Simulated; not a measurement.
# Sr2GaSbO6 (I4/m): a many-body input that goes wrong, and its mend

What is wrong with this input for Sr2GaSbO6 (I4/m)?

Method: G0W0 on LDA, plane waves, PAW; PAW set soft_1.

## (1) The starting structure

Symmetry: I4/m, No. 87, tetragonal system. The conventional cell has a = 5.595 Å, b = 5.595 Å, c = 8.106 Å, α = 90.00°, β = 90.00°, γ = 90.00°. Nearest to Sr lie 12 O at 2.61 to 3.07 Å. Nearest to Ga lie 6 O at 2.00 to 2.04 Å. Nearest to Sb lie 6 O at 2.01 Å. Nearest to O lie 1 Ga at 2.00 Å and 1 Sb at 2.01 Å and 4 Sr at 2.61 to 3.07 Å. Nearest to O lie 1 Sb at 2.01 Å and 1 Ga at 2.04 Å and 4 Sr at 2.80 Å. Farther neighbours and most contacts between anions are not listed.

The cell and positions are those that the Materials Project relaxed with its own functionals (PBE, PBE+U or r2SCAN), kept fixed. Spin-orbit coupling is left out unless a step names it.

## (2) First try

Input file input.yaml:

```yaml
crystal:
  lattice:
    - [-2.797294, 2.797294, 4.052986]
    - [2.797294, -2.797294, 4.052986]
    - [2.797294, 2.797294, -4.052986]
  atoms:
    - { symbol: Sr, position: [0.75, 0.25, 0.5] }
    - { symbol: Sr, position: [0.25, 0.75, 0.5] }
    - { symbol: Ga, position: [0.0, 0.0, 0.0] }
    - { symbol: Sb, position: [0.5, 0.5, 0.0] }
    - { symbol: O, position: [0.791948, 0.708613, 0.500561] }
    - { symbol: O, position: [0.291387, 0.791948, 0.083335] }
    - { symbol: O, position: [0.708613, 0.208052, 0.916665] }
    - { symbol: O, position: [0.208052, 0.291387, 0.499439] }
    - { symbol: O, position: [0.747908, 0.747908, 0.0] }
    - { symbol: O, position: [0.252092, 0.252092, 0.0] }
kpoints:
  mp_grid: { grid: [1, 1, 1] }
hamiltonian:
  xc: lda
  pseudopotentials: { kind: paw, paw: { folder: soft_1 }, xc_functional: pbe }
scf:
  occupations: { method: fixed }
gw:
  n_empty_bands: 206
  ecut_chi: 80
  qp_bands: [v3, c3]
  qp_kpoints: band_edges
  screening: { model: contour_deformation }
```

Launch:

```console
dft run input.yaml --threads 24 --pin off --max-ram 82944MiB --backend cuda --events-out ev --progress --plain --runs-dir out --devices 1 --max-vram 78GiB
```

Numbers of over 12 decimals in the logs are rounded to 6 here.

Log:

```text
GPUs: using 1 of 1 available (devices: 1).
Engine: dft, aarch64-unknown-linux-gnu
Pseudopotentials: kind: paw
Pseudopotential: Sr, paw, valence charge 10, recommended cutoff 420 eV (normal), soft_1/Sr.paw
Pseudopotential: Ga, paw, valence charge 13, recommended cutoff 420 eV (normal), soft_1/Ga.paw
Pseudopotential: Sb, paw, valence charge 15, recommended cutoff 420 eV (normal), soft_1/Sb.paw
Pseudopotential: O, paw, valence charge 6, recommended cutoff 420 eV (normal), soft_1/O.paw
Functional definition: SPW92
  exchange = slater_x
  correlation = pw_c
device memory: the entry about to start is reckoned to put 1.1 GiB on a device that reports 157.6 GiB free (of which the cap on the GPU budget leaves the run 78.0 GiB)
GPU FFT provider: cuFFT
GPU libraries: cuBLAS 13.8.1, cuFFT 12.4.0, cuSOLVER 12.3.2
GPU matrix products: emulated (plane waves: as basis.precision tells), large ones in fixed point in workspaces of 1.00 GiB
Crystal: 10 atoms, lattice volume = 126.856 Å³
Basis set: ecut = 420 eV, 2469 PW (Γ)
Bands: 52, of which v1, the nominal top of the filled ones, is band 42 counted from 1 (41 counted from 0)
Symmetry: 8 space group operations
Space group: I4/m (ITA 87), of the structure as read, at distance tolerance 5.0e-5 Å
k-points: 1
Non-local potential: Sr, projectors of the file, l = 0: 3, l = 1: 2, l = 2: 2
Non-local potential: Ga, projectors of the file, l = 0: 2, l = 1: 2, l = 2: 3, l = 3: 1
Non-local potential: Sb, projectors of the file, l = 0: 2, l = 1: 2, l = 2: 2, l = 3: 1
Non-local potential: O, projectors of the file, l = 0: 2, l = 1: 2, l = 2: 1
PAW form: soft (Blöchl's): semilocal exchange-correlation on the pseudo side does not see the compensation charge
PAW frozen core: Sr, regenerated for the run's functional, and the local potential with it (the file was generated under x = pbe(κ = 0.804, μ = 0.219515), c = pbe(β = 0.066725))
PAW frozen core: Ga, regenerated for the run's functional, and the local potential with it (the file was generated under x = pbe(κ = 0.804, μ = 0.219515), c = pbe(β = 0.066725))
PAW frozen core: Sb, regenerated for the run's functional, and the local potential with it (the file was generated under x = pbe(κ = 0.804, μ = 0.219515), c = pbe(β = 0.066725))
PAW frozen core: O, regenerated for the run's functional, and the local potential with it (the file was generated under x = pbe(κ = 0.804, μ = 0.219515), c = pbe(β = 0.066725))
PAW one-centre angular grid: Sr, 110 points (default); XC on 64 Gauss nodes
PAW one-centre angular grid: Ga, 590 points (default); XC on 64 Gauss nodes
PAW one-centre angular grid: Sb, 590 points (default); XC on 64 Gauss nodes
PAW one-centre angular grid: O, 110 points (default); XC on 64 Gauss nodes
Initial density: superposition of atomic densities (chi_scale 0.1, normalization cell, long waves kept (reshape's long-wave potential 0.00 eV rms))
Initial wavefunctions: pseudopotential atomic-orbital guess
GPU buffer pool allocated for 64000 grid points (all kernels)
GPU transforms: local potential and band sums: pruned to the plane-wave sphere, on 40×40×40
Functional: x = slater, c = lda
SCF iter   1: F=—  HF=-20263.447318 eV  |F-HF|=—  |Δ(HF+E_count)|=         —  Δρ=8.23e-2  dr2=7.47e0  ethr=3.10e-3  ⟨swp⟩=5.0  Hψ=208  notcnv=0  defer=6
preconditioner: auto → Resta (q_TF=auto, 2.547 Å⁻¹)  ε∞=4.3  [insulator: Δε(μ)=1.897 eV  Ē_g=16.339 eV  n_scr=26 (ndim 8)  ℏωp=29.5 eV  f_vac=0.000  ε∞_Penn≈4.3]
SCF iter   2: F=—  HF=-20261.579146 eV  |F-HF|=—  |Δ(HF+E_count)|=    1.87e0  Δρ=4.29e-2  dr2=1.96e0  ethr=3.10e-3  ⟨swp⟩=3.0  Hψ=97  notcnv=0  defer=8
SCF iter   3: F=—  HF=-20260.917338 eV  |F-HF|=—  |Δ(HF+E_count)|=   6.62e-1  Δρ=1.49e-2  dr2=2.47e-1  ethr=2.33e-3  ⟨swp⟩=3.0  Hψ=103  notcnv=0  defer=6
SCF iter   4: F=—  HF=-20260.854844 eV  |F-HF|=—  |Δ(HF+E_count)|=   6.25e-2  Δρ=5.22e-3  dr2=2.33e-2  ethr=2.94e-4  ⟨swp⟩=2.0  Hψ=93  notcnv=0  defer=8
SCF iter   5: F=—  HF=-20260.857265 eV  |F-HF|=—  |Δ(HF+E_count)|=   2.42e-3  Δρ=5.11e-3  dr2=2.79e-2  ethr=2.77e-5  ⟨swp⟩=3.0  Hψ=95  notcnv=0  defer=8
SCF iter   6: F=—  HF=-20260.851622 eV  |F-HF|=—  |Δ(HF+E_count)|=   5.64e-3  Δρ=5.40e-4  dr2=3.38e-4  ethr=2.77e-5  ⟨swp⟩=2.0  Hψ=70  notcnv=0  defer=8
SCF iter   7: F=—  HF=-20260.851570 eV  |F-HF|=—  |Δ(HF+E_count)|=   5.15e-5  Δρ=1.38e-4  dr2=2.33e-5  ethr=4.03e-7  ⟨swp⟩=2.0  Hψ=92  notcnv=0  defer=8
SCF iter   8: F=—  HF=-20260.851571 eV  |F-HF|=—  |Δ(HF+E_count)|=   1.11e-6  Δρ=7.20e-5  dr2=4.67e-6  ethr=2.78e-8  ⟨swp⟩=2.0  Hψ=84  notcnv=0  defer=7
SCF iter   9: F=—  HF=-20260.851565 eV  |F-HF|=—  |Δ(HF+E_count)|=   6.20e-6  Δρ=1.98e-5  dr2=3.91e-7  ethr=5.55e-9  ⟨swp⟩=2.0  Hψ=83  notcnv=0  defer=7
SCF iter  10: F=-20260.851565 eV  HF=-20260.851565 eV  |F-HF|=2.63e-9  |Δ(HF+E_count)|=   2.83e-8  Δρ=3.81e-6  dr2=2.33e-8  ethr=1.19e-10  ⟨swp⟩=14.0  Hψ=236  notcnv=0
SCF 1 converged in 10 iterations: F = -20260.851565 eV  dr2 = 2.33e-8
[...]
device memory: the entry about to start is reckoned to put 1.3 GiB on a device that reports 157.6 GiB free (of which the cap on the GPU budget leaves the run 78.0 GiB)
NSCF: frozen V_eff on 1 k-points
[...]
device memory: the entry about to start is reckoned to put 1.4 GiB on a device that reports 157.6 GiB free (of which the cap on the GPU budget leaves the run 78.0 GiB)
NSCF: frozen V_eff on 1 k-points
G₀W₀ screening: q 1/1
G₀W₀ self-energy: k 1/1
device memory: the entry about to start is reckoned to put 0.8 GiB on a device that reports 157.5 GiB free (of which the cap on the GPU budget leaves the run 78.0 GiB)
NSCF: frozen V_eff on 1 k-points
device memory: the entry about to start is reckoned to put 0.8 GiB on a device that reports 157.5 GiB free (of which the cap on the GPU budget leaves the run 78.0 GiB)
NSCF: frozen V_eff on 1 k-points
device memory: the entry about to start is reckoned to put 0.8 GiB on a device that reports 157.5 GiB free (of which the cap on the GPU budget leaves the run 78.0 GiB)
NSCF: frozen V_eff on 1 k-points
device memory: the entry about to start is reckoned to put 0.8 GiB on a device that reports 157.5 GiB free (of which the cap on the GPU budget leaves the run 78.0 GiB)
NSCF: frozen V_eff on 1 k-points
device memory: the entry about to start is reckoned to put 0.8 GiB on a device that reports 157.5 GiB free (of which the cap on the GPU budget leaves the run 78.0 GiB)
NSCF: frozen V_eff on 1 k-points
device memory: the entry about to start is reckoned to put 0.8 GiB on a device that reports 157.5 GiB free (of which the cap on the GPU budget leaves the run 78.0 GiB)
NSCF: frozen V_eff on 1 k-points
SCF converged after 10 iterations
Free energy (F): -20260.851565 eV
Harris-Foulkes:  -20260.851565 eV  (|F-HF|=2.63e-9)
Internal energy: -20260.851565 eV  (E = F + TS)
E sigma→0 (E₀):  -20260.851565 eV
Fermi energy:    9.750129 eV
--- Per-component energies (eV) ---
  E_band       = -208.679412
  E_kinetic    = 1774.794557
  E_local      = -5918.499349  (includes V_loc(G=0)·N_el)
  E_nonlocal   = 1121.628088
  E_hartree    = 2488.694949
  E_xc         = -930.733964
  E_vxc        = -1002.425918  (∫ρ·V_xc dr)
  E_paw        = -12429.585310  (= ΣΔE_a)
  E_vpaw       = -1161.571907  (= ΣTr[D̂ρ^β])
  E_aug_tail   = 0.004729  (compensation charges beyond the density's cutoff)
  E_ewald      = -6370.612356
  E_core_change = 3.457091  (= ΣΔE_core)
  E_smearing   = -0.000000  (= −TS)
  E_closure    = 0.000000  (closes the sum)
  Σ components = -20260.851565   (vs F -20260.851565, Δ=0.00e0)
--- Band table (eV) ---
  k-point 0: bands = [... 38 lower, 9.0825, 9.0825, 9.7501, 9.7501, 10.4255, 14.1972, 14.7875, 14.7875, ... 6 higher]
--- G₀W₀: contour deformation, 7 samples at zero and on the imaginary axis and 1 off it, 1 q-point, 206 empty bands' worth ---
  eigenvalues of the whole cell's RPA ε∞ on this k-mesh (on a slab, of 1 + 4πα/V) = 31.0342, 31.0342, 37.4993; static W/v taken at q = 0 is 0.030252
  gw.qp_kpoints: band_edges: 1 of 1 stored k-point solved, in 1 pass; an edge of the gap read off the rows below is read off those points alone
    ik  band        ε_KS         Σx   Σc(E_QP)       V_xc       Z   E_QP_lin       E_QP  E_QP is
     0    40      9.0825   -26.3641     6.1295   -20.2387  0.6890     9.0867     9.0867  root
     0    41      9.7501   -27.0504     6.3680   -20.6806  0.6965     9.7483     9.7483  root
     0    42      9.7501   -27.0504     6.3680   -20.6806  0.6965     9.7483     9.7483  root
     0    43     10.4255   -14.1003    -4.8519   -19.8197  0.7242    11.3180    11.2930  root
     0    44     14.1972    -5.6930    -5.6387   -11.8485  0.7636    14.7215    14.7139  root
     0    45     14.7875    -8.1532    -5.8190   -14.6699  0.7503    15.5055    15.4852  root
```

Run time: 1.4 s. Hardware: 1 × NVIDIA GB200 (shared by 2 runs) with 24 threads of Arm Neoverse V2, shared host; peak memory 1.3 GiB.

**What went wrong?**

The run ended normally, though the input holds a fault or crude settings.

The fault: G0W0 on a mesh far too coarse. So few points can't sample the density or the screening, and the band edges may lie elsewhere in the zone.

It printed a gap of 1.54 eV, which is an artefact of the settings.

## (3) A better input

G0W0 replaces the xc potential by the self-energy, built once from these orbitals. Only a window of levels is corrected, while the sums run over the empty bands that the input names. This step takes PAW set soft_1 files.

input.yaml: that of step 2 with these lines changed.

```diff
@@ -17,3 +17,3 @@
 kpoints:
-  mp_grid: { grid: [1, 1, 1] }
+  mp_grid: { grid: [4, 4, 4] }
 hamiltonian:
@@ -24,4 +24,4 @@
 gw:
-  n_empty_bands: 206
-  ecut_chi: 80
+  n_empty_bands: 270
+  ecut_chi: 96
   qp_bands: [v3, c3]
```

Log:

```text
GPUs: using 1 of 1 available (devices: 1).
[...]
Crystal: 10 atoms, lattice volume = 126.856 Å³
Basis set: ecut = 420 eV, 2469 PW (Γ)
Bands: 52, of which v1, the nominal top of the filled ones, is band 42 counted from 1 (41 counted from 0)
[... 1 set-up line as in the run before ...]
[...]
k-points: 14 of 64
[...]
SCF iter   1: F=—  HF=-20273.840099 eV  |F-HF|=—  |Δ(HF+E_count)|=         —  Δρ=7.37e-2  dr2=6.78e0  ethr=3.10e-3  ⟨swp⟩=6.8  Hψ=3035  notcnv=0  defer=95
[...]
SCF iter   6: F=—  HF=-20271.193790 eV  |F-HF|=—  |Δ(HF+E_count)|=   1.09e-3  Δρ=5.85e-4  dr2=3.46e-4  ethr=4.50e-6  ⟨swp⟩=2.1  Hψ=1173  notcnv=0  defer=112
[...]
SCF iter   8: F=—  HF=-20271.193742 eV  |F-HF|=—  |Δ(HF+E_count)|=   6.27e-6  Δρ=5.78e-5  dr2=3.22e-6  ethr=3.14e-8  ⟨swp⟩=2.0  Hψ=1183  notcnv=0  defer=108
[...]
SCF 1 converged in 10 iterations: F = -20271.193743 eV  dr2 = 1.43e-8
[...]
SCF converged after 10 iterations
[...]
4    43     12.9408   -15.9887    -3.7700   -21.2832  0.7823    14.5070    14.4652  root
     4    44     14.7095   -13.5331    -4.4996   -19.5893  0.7838    16.3037    16.2661  root
     4    45     16.1164    -8.3248    -4.5656   -14.3004  0.8113    17.5662    17.5265  root
     5    40      8.1466   -25.6632     4.9601   -20.2180  0.7367     7.6551     7.6617  root
     5    41      8.2340   -25.6600     4.8978   -20.2861  0.7395     7.7518     7.7579  root
     5    42      8.7455   -26.0936     4.9403   -20.6947  0.7455     8.2826     8.2870  root
     5    43     12.9549   -16.0470    -3.7639   -21.3360  0.7821    14.5220    14.4798  root
     5    44     14.6634   -13.3618    -4.5008   -19.4102  0.7852    16.2478    16.2109  root
[...]
13    42      8.9026   -26.3537     4.8817   -21.0659  0.7432     8.4929     8.4965  root
    13    43     13.4382   -16.7043    -3.8828   -22.1778  0.7748    15.0819    15.0289  root
    13    44     15.7790    -8.4941    -4.3486   -14.2535  0.8105    17.2288    17.1897  root
    13    45     15.8672    -8.8554    -4.4200   -14.6548  0.8113    17.2826    17.2465  root
```

It took 6.8 s on 1 × NVIDIA GB200 (shared by 2 runs) with 24 threads; peak memory 1.4 GiB.

Numbers from this step:

```
bands summed                                 : 312
RPA ε∞ on this mesh (eigenvalues)            : 4.706, 4.718, 4.718
plane waves in the screening matrix          : 275
q-points in the mesh                         : 64
G0W0 gap on the mesh                         : 2.703 eV
k of the valence top                         : -0.5, -0.5, -0.5
k of the conduction bottom                   : 0, 0, 0
starting gap on the mesh                     : 1.208 eV
Z at the valence top                         : 0.7432
Z at the conduction bottom                   : 0.7958
least direct G0W0 gap on the computed points : 2.707 eV
```

The gap on the mesh goes from 1.21 eV to 2.70 eV, a correction of +1.50 eV, though a band edge has moved to another state.

## (4) Summary of results

- first try: converged after 1.4 s
- better run: G0W0 gap on the mesh 2.70 eV (4×4×4 mesh, 270 empty bands, screening to 96 eV, PAW set soft_1 files)

In words: The second run differs in: mesh, empty bands and screening cutoff (eV). Bands and cutoff are finite, so the gap is not at the basis limit. The miss can reach some tenths of an eV and take either sign; the mesh is an error of its own. The many-body steps are scalar-relativistic: spin-orbit coupling is not in them.

[Paths, hosts, dates, memory and timing lines, banners, echoed tables and standing remarks are left out of the program output.]

[Logs are printed without paths, hosts, clocks, repeated set-up lines and the standing remarks that a program may print on its own settings, such as how far it seeks lower states.]

[Runs of the session that timed out or met a known fault of the program may be left out.]

[Cells called generated may have been cut or substituted from an entry of the Crystallography Open Database or the Materials Project.]

[Hosts, paths, dates, database ids (printed as entryN), source tags and the programs' standing remarks are cut or masked in the printed files.]
